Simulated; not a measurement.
# SnO2 (P4_2/mnm): V_O, q = +1, part 2 of 2

One charge state (+1) of a vacancy in SnO2 (P4_2/mnm), run in a cell of 216 host atoms with 1 O taken out.

Plane-wave PAW DFT, PBEsol; relaxation and single points of a defect supercell at fixed charge in a uniform background.

So far. Step 3 (Single point on the relaxed structure): The largest moments in the atoms' spheres: O106 0.01, Sn98 0.01, Sn109 0.01, Sn112 0.00, Sn100 0.00, O202 0.00 μB.

### 4. Single point

Level of this step: plane-wave PAW DFT, PBEsol; single point of a supercell at fixed charge in a uniform background; PAW set soft_1.

The energy is taken again at one point at (¼, ¼, ¼), on the same structure. This run also reports how far each state near the gap is spread, and the spin density at the nuclei.

The sampling is now one point at (¼, ¼, ¼).

Contents of qp1_M1.quarter/input.yaml:

```yaml
crystal:
  checkpoint: "../qp1_M1.relax.run"
  host: checkpoint
total_charge: 1
basis:
  ecutwfc: 420
  xc_grid: 2
hamiltonian:
  xc: pbesol
  pseudopotentials: { kind: paw, paw: { folder: soft_1 }, xc_functional: pbe }
kpoints:
  mp_grid: { grid: [1, 1, 1], shift: [0.25, 0.25, 0.25] }
magnetization:
  spin_polarized: true
  initial_magnetization: 1
  spin_locking: { lock_magnetization: hard }
scf:
  occupations: { method: fixed }
  max_iter: 60
output:
  forces: true
  charged_corrections:
    epsilon: [4.6, 4.6, 4.91]
    static_epsilon: [13.48, 13.48, 10.42]
    defect_position: [0.5, 0.5, 0.596864]
  eigenvalues: true
  eigenstates: { localisation: true }
  efg: {}
checkpoint:
  read: "../qp1_M1.relax.run"
  write: "../qp1_M1.quarter.run"
  compress: false
  write_wavefunctions: false
  write_every: 100000
```

Command:

```bash
$ dft run input.yaml --threads 32 --pin off --max-ram 84787MiB --backend cuda --events-out ev --progress --plain --runs-dir out --max-vram 78GiB
```

Numbers of over 12 decimals in the logs are rounded to 6 here.

What it wrote:

```text
[...]
Sn: output.efg is read without spin–orbit coupling, which moves field gradients at and beside such atoms by some per cent and up to a factor of two; PAW files take it under magnetization.noncollinear and magnetization.spin_orbit
[...]
GPU FFT provider: cuFFT
GPU libraries: cuBLAS 13.8.1, cuFFT 12.4.0, cuSOLVER 12.3.2
[...]
Crystal: 215 atoms, lattice volume = 2628.470 Å³
Basis set: ecut = 420 eV, 51347 PW (Γ), exchange–correlation on 240×240×192 points (8 copies of the dense FFT grid, shifted against one another)
Bands: 1148, of which v1, the nominal top of the filled ones, is band 933 counted from 1 (932 counted from 0)
Symmetry: 1 space group operations
[...]
k-points: 1
[...]
GPU buffer pool allocated for 1382400 grid points (all kernels)
[...]
iter 1 solved again at ethr=2.98e-7 eV; its pass at ethr=3.10e-3 eV (dr2=5.56e-3 eV) is discarded
[...]
SCF iter   8: F=-508604.851056 eV  HF=-508604.851056 eV  |Δ(HF+E_count)|=   2.44e-8  Δρ=4.59e-7 (↑4.40e-7 ↓4.59e-7)  dr2=1.74e-8  dr2_m=9.24e-10  M=1.000 μB ∫|m|=1.050 μB  Hψ=13880
SCF 1 converged in 8 iterations: F = -508604.851056 eV  dr2 = 1.74e-8
[...]
SCF converged after 8 iterations
[...]
Magnetization: 1.0000 μB (933.0000 up, 932.0000 down)
Absolute magnetization: 1.0345 μB (∫|ρ↑−ρ↓|, with the PAW one-centre terms)
[...]
Per-site moments (μB) at R_I (Å): [(0.00185256, 0.848677), (0.00212243, 0.847081), (0.00161834, 0.851031), [... 6 left out ...]
Free energy (F): -508604.851056 eV
[...]
Internal energy: -508604.851056 eV  (E = F + TS)
E sigma→0 (E₀):  -508604.851056 eV
Fermi energy:    10.129090 (↑ 10.129090, ↓ 9.074242) eV
[...]
--- Forces (eV/Å), atoms counted from 1 ---
  atom   1  Sn     0.00129709     0.00223446     0.00594574
  atom   2  Sn    -0.00330076    -0.00404947     0.01172107
  [... 4 atoms left out ...]
  [... 209 more lines of this table ...]
  max |Σ_I F_I| component: 1.39e-5 eV/Å
--- PAW observables at the nuclei: V_zz in 10²¹ V/m², potentials from the cell's mean, atoms counted from 1 ---
  [...]
--- Band table (eV) ---
[...]
```

Run time: 18 s. Hardware: 1 × NVIDIA GB200 with 32 threads of Arm Neoverse V2, shared host; peak memory 3.6 GiB.

Under PBEsol at one point at (¼, ¼, ¼) the largest force component on this structure is 0.06 eV/Å.

States next to the filling edge at the first k-point, on the run's own zero (eigenstates.tsv). The participation number counts the atoms that a state is spread over, of 215; bands count from 0.

```tsv
spin	band	energy (eV)	occupation	participation	largest share on	share
down	926	8.709	1.00	81.5	O9	0.03
down	927	8.759	1.00	96.7	O60	0.02
down	928	8.773	1.00	87.9	O22	0.03
down	929	8.812	1.00	98.9	O47	0.01
down	930	8.829	1.00	115.5	O209	0.02
down	931	9.074	1.00	124.4	O9	0.01
down	932	10.163	0.00	152.8	Sn109	0.03
down	933	11.269	0.00	48.7	Sn109	0.07
down	934	11.749	0.00	117.8	Sn112	0.04
down	935	12.101	0.00	165.1	Sn134	0.01
down	936	12.115	0.00	88.2	Sn98	0.05
up	927	8.755	1.00	96.6	O60	0.02
up	928	8.769	1.00	87.8	O22	0.03
up	929	8.808	1.00	98.8	O60	0.01
up	930	8.825	1.00	115.2	O209	0.02
up	931	9.070	1.00	124.2	O9	0.01
up	932	10.129	1.00	136.4	Sn109	0.03
up	933	11.187	0.00	43.2	Sn109	0.08
up	934	11.714	0.00	125.9	Sn112	0.04
up	935	12.087	0.00	84.4	Sn98	0.06
up	936	12.093	0.00	165.1	Sn182	0.01
up	937	12.312	0.00	63.4	Sn112	0.08
```

Under PBEsol at one point at (¼, ¼, ¼), the highest filled state is spin up, spread over 136 of 215 atoms, and the lowest empty one, 0.03 eV above it, is spin down, spread over 153 of 215 atoms.

The largest moments in the atoms' spheres: O106 0.01, Sn109 0.01, Sn98 0.01, O116 0.01, O114 0.01, O202 0.01 μB.

Isotropic hyperfine couplings from the contact spin densities (Fermi contact term with core polarisation, no dipolar part), the largest:

```tsv
atom	isotope	distance from the centre (Å)	contact spin density (e/Å³)	A (MHz)
Sn109	119Sn	2.29	4.66	-1158.0
Sn98	119Sn	2.29	4.62	-1146.4
Sn112	119Sn	2.27	3.33	-827.5
Sn100	119Sn	4.66	2.54	-631.9
Sn99	119Sn	3.80	2.09	-519.3
Sn123	119Sn	4.84	2.04	-506.1
Sn171	119Sn	4.84	2.04	-506.0
Sn40	119Sn	4.84	2.03	-503.7
Sn88	119Sn	4.84	2.03	-503.5
Sn206	119Sn	3.80	2.00	-496.8
```

From the caveats of place-levels on the PBEsol run of this state at one point at (¼, ¼, ¼), each cut to its opening words:

- charge +1 (1 μB): how wide its charge is, is not read beside other atoms or cores, and a band state would take no correction

### 5. What came out

| Item | Value |
| --- | --- |
| charge | +1 |
| total moment | 1.00 μB, locked in the input |
| energy gained in the first finished relaxation of this state as set up | 3.78 eV, from the randomly displaced start |
| largest displacement from the ideal sites | 0.22 Å |
| atoms nearest to the centre | Sn 2.27, Sn 2.29, Sn 2.29, O 2.48, O 2.81, O 2.81, O 2.81, O 2.81, O 2.85, O 2.85, O 2.86, O 2.86 Å |
| largest moment in an atom's sphere | 0.01 μB on O106, 2.5 Å from the centre |
| highest filled state at the first k-point | spin up, spread over 136 of 215 atoms |
| lowest empty state at the first k-point | 0.03 eV above it, spin down, spread over 153 of 215 atoms |
| largest moment in an atom's sphere | 0.01 μB on O106, 2.5 Å from the centre |

**Reading.** At charge +1 the cell relaxes by 3.78 eV from its start (a figure that depends in part on that start) in its first finished relaxation; after the last one (PBEsol) atoms stand up to 0.22 Å from the ideal sites; at the first k-point the highest filled state is spread over 136 of 215 atoms and the lowest empty one lies 0.03 eV above it. place-levels (PBEsol) holds charge +1 at 1 μB, and puts (+1/0) at 0.91 eV above the valence top, with a gap of 0.92 eV. The energy fell by 3.784 eV from the randomly displaced start; against the sites as typed, Sn109 ends farthest off, by 0.22 Å, once the mean shift is taken out. Under PBEsol the spin or a carrier reads as spread out; as far as it is, those hyperfine couplings shrink as the cell grows and aren't those of a centre alone. What this leaves open: one k-point off the zone centre stands for the whole zone; PBEsol makes the gap too small and tends to spread out bound carriers; spin–orbit coupling, which can matter with heavy atoms, is left out.

[Logs are printed without paths, hosts, clocks, repeated set-up lines and the standing remarks that a program may print on its own settings, such as how far it seeks lower states.]

[Hosts, paths, dates, database ids (printed as entryN), source tags and the programs' standing remarks are cut or masked in the printed files.]

[A defect's name tells the site on which it was built; relaxed atoms can leave that site.]

[For some hosts the program warned that the k-mesh of the response run may be too coarse for force constants and the static dielectric constant; such warnings are not shown here.]
